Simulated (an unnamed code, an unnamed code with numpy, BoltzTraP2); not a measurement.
# CsH: deformation potentials from strained cells, part 2 of 2

Wanted: volume and shear deformation potentials of CsH, with elastic constants from the same runs.

unnamed code; DFT PBEsol, scalar-relativistic, plane waves, PAW.

So far. Step 7 (Strained cell: along z, -0.5 %): The run ends at a pressure of -0.48 GPa. Step 8 (Strained cell: shear along [111], +0.5 %): The run ends at a pressure of -0.52 GPa.

The database entry behind the starting cell differs from later determinations by our own check (0.1 to 0.3 % short, probably kX units), so it need not match the best structure at ambient conditions.

## Step 9: Strained cell: shear along [111], -0.5 %

The same strain reversed: the difference of the two runs gives the linear term.

The cell differs from the one that the last finished run ended in (a 4.531 → 4.486 Å, b 4.531 → 4.486 Å, c 4.531 → 4.486 Å, α 59.3 → 60.7°, β 59.3 → 60.7°, γ 59.3 → 60.7°).

Contents of input.yaml:

```yaml
crystal:
  lattice:
    - [-0.03188, 3.17206, 3.17206]
    - [3.17206, -0.03188, 3.17206]
    - [3.17206, 3.17206, -0.03188]
  atoms:
    - { symbol: Cs, position: [0.0, 0.0, 0.0] }
    - { symbol: H, position: [0.5, 0.5, 0.5] }
kpoints:
  mp_grid: { grid: [6, 6, 6] }
hamiltonian:
  xc: pbesol
scf:
  occupations: { method: gaussian, width: 0.01 }
  n_extra_bands: 6
output:
  forces: true
  stress: true
  eigenvalues: true
  eigenstates:
    kpoints:
      - [0.0, 0.5, 0.0]
      - [0.5, 0.0, 0.0]
      - [0.0, 0.0, 0.5]
      - [0.5, 0.5, 0.5]
      - [0.0, 0.5, 0.0]
      - [0.5, 0.0, 0.0]
      - [0.0, 0.0, 0.5]
      - [0.5, 0.5, 0.5]
  write_potential: true
  volumetric_format: npy
```

The run is started by

```
$ dft run input.yaml --threads 2 --pin off --max-ram 5120MiB --backend cpu --events-out ev --progress --plain --runs-dir out
```

Numbers of over 12 decimals in the logs are rounded to 6 here.

The log of the run:

```text
[...]
Crystal: 2 atoms, lattice volume = 64.797 Å³
Basis set: ecut = 420 eV, 1243 PW (Γ), exchange–correlation on 60×60×60 points (8 copies of the dense FFT grid, shifted against one another)
Bands: 11, of which v1, the nominal top of the filled ones, is band 5 counted from 1 (4 counted from 0)
Symmetry: 12 space group operations
[...]
k-points: 32 of 216
[...]
k-point 0: bands = [... 1 lower, -4.6522, -4.6522, -4.6424, 1.4562, 8.3254, 8.3254, 8.4577, 9.0551, ... 2 higher]
  k-point 1: bands = [... 1 lower, -4.8885, -4.6742, -4.6682, 1.8683, 7.4693, 8.4474, 8.5787, 8.8599, ... 2 higher]
  k-point 2: bands = [... 1 lower, -5.3061, -4.7174, -4.7164, 2.7169, 6.0684, 8.1026, 8.2307, 9.4028, ... 2 higher]
  k-point 31: bands = [... 1 lower, -5.5101, -4.7540, -4.7540, 3.2416, 5.3861, 7.8680, 7.8680, 10.2936, ... 2 higher]
[key lines of the parts left out:]
SCF converged after 6 iterations
Free energy (F): -5601.793185 eV
Fermi energy:    4.309397 eV
P = ⅓ Tr σ = -0.5233 GPa (-5.233 kbar)
```

It took 0.93 s on 2 threads of Intel Xeon Platinum 8375C at 2.90GHz (Ice Lake), shared host; peak memory 0.37 GiB; 1.6 s of CPU time.

From the run's Fermi level; bands 1 to 5 are filled. Levels at the listed points:

```
 k1   k2   k3  band 3 (eV)  band 4 (eV)  band 5 (eV)  band 6 (eV)  band 7 (eV)  band 8 (eV)
  0  0.5    0       -9.049       -9.048       -1.079        1.068        3.553         3.68
0.5    0    0       -9.049       -9.048       -1.079        1.068        3.553         3.68
  0    0  0.5       -9.049       -9.048       -1.079        1.068        3.553         3.68
0.5  0.5  0.5       -9.063       -9.063       -1.068        1.077        3.559        3.559
  0  0.5    0       -9.049       -9.048       -1.079        1.068        3.553         3.68
0.5    0    0       -9.049       -9.048       -1.079        1.068        3.553         3.68
  0    0  0.5       -9.049       -9.048       -1.079        1.068        3.553         3.68
0.5  0.5  0.5       -9.063       -9.063       -1.068        1.077        3.559        3.559
```

The run ends at a pressure of -0.52 GPa.

## Step 10: Deformation potentials

Levels of different cells share no zero. Differences between bands need none; single edges are taken against the potential at the nuclei and a deep semicore band.

This step: DFT PBEsol, scalar-relativistic, plane waves, PAW (unnamed code with numpy post-processing).

Numbers from this step:

```yaml
bulk_modulus: 8.1 GPa
conduction_volume_potential: 1.274 eV, from the deepest semicore band
valence_volume_potential: -0.008 eV, from the deepest semicore band
c11: 20.4 GPa
c12: 1.9 GPa
c44: 5.6 GPa
u_of_the_l_valleys: -0.714 eV, Herring-Vogt Xi_u of that conduction valley
effective_acoustic_potentials: 1.36 eV, electrons, as the scattering model takes them: the volume part, with a shear part where a uniaxial potential or b and d were obtained; below cubic symmetry the r.m.s. over the strain directions that were run, each counted once
volume_deformation_potential_of_the_gap: 1.282 eV, dE_gap/dlnV
pressure_coefficient_of_the_gap: -158.8 meV/GPa
```

Central differences at +-0.005; hydro per unit volume strain; trig: xy = yz = xz; mean over a degenerate set; potential at the nuclei: smooth potential under a Gaussian of 0.2 Å, mean over atoms; neither reference gives absolute potentials. Deformation, by row:

```
strain        band  point  kx (Å⁻¹)  ky (Å⁻¹)  kz (Å⁻¹)  dE/d(strain), from the electrostatic potential at the nuclei (eV)  the same from the deepest semicore band (eV)  lowest branch less the mean (eV)  highest branch less the mean (eV)
 hydro  conduction      L    -0.493     0.493    -0.493                                                              1.209                                         1.274                                 -                                  -
 hydro     valence      L    -0.493     0.493    -0.493                                                             -0.073                                        -0.008                                 -                                  -
    zz  conduction      L    -0.493     0.493    -0.493                                                              1.206                                         1.275                                 -                                  -
    zz     valence      L    -0.493     0.493    -0.493                                                             -0.074                                        -0.006                                 -                                  -
  trig  conduction      L    -0.493     0.493    -0.493                                                              0.479                                         0.476                                 -                                  -
  trig  conduction      L    -0.493    -0.493    -0.493                                                             -1.424                                        -1.427                                 -                                  -
  trig     valence      L    -0.493     0.493    -0.493                                                              0.562                                         0.558                                 -                                  -
  trig     valence      L    -0.493    -0.493    -0.493                                                             -1.678                                        -1.681                                 -                                  -
```

One per cent more volume, by uniform scaling, moves the gap of 2.15 eV by +13 meV.

## Step 11: Results

```json
{
  "bulk modulus": "8.1 GPa",
  "conduction volume potential": "1.274 eV, from the deepest semicore band",
  "valence volume potential": "-0.008 eV, from the deepest semicore band",
  "C11": "20.4 GPa",
  "C12": "1.9 GPa",
  "C44": "5.6 GPa",
  "Ξu of the L valleys": "-0.714 eV, Herring-Vogt Xi_u of that conduction valley",
  "effective acoustic potentials": "1.36 eV, electrons, as the scattering model takes them: the volume part, with a shear part where a uniaxial potential or b and d were obtained; below cubic symmetry the r.m.s. over the strain directions that were run, each counted once",
  "volume deformation potential of the gap": "1.282 eV, dE_gap/dlnV",
  "pressure coefficient of the gap": "-158.8 meV/GPa"
}
```

In words: The gap changes by 1.28 eV per unit of uniform volume strain, and by -159 meV per GPa of hydrostatic pressure. Uniform shrinking of the cell narrows the gap. Differences between bands need no reference. Shifts of a single edge depend on the reference, and neither one used here is absolute. Spin–orbit coupling is left out, which can shift and split bands of the heavier elements.

[Launcher and loader lines and one remark on files are left out of these logs.]

[Logs are printed without paths, hosts, clocks, repeated set-up lines and the standing remarks that a program may print on its own settings, such as how far it seeks lower states.]

[Hosts, paths, dates, database ids (printed as entryN), source tags and the programs' standing remarks are cut or masked in the printed files.]
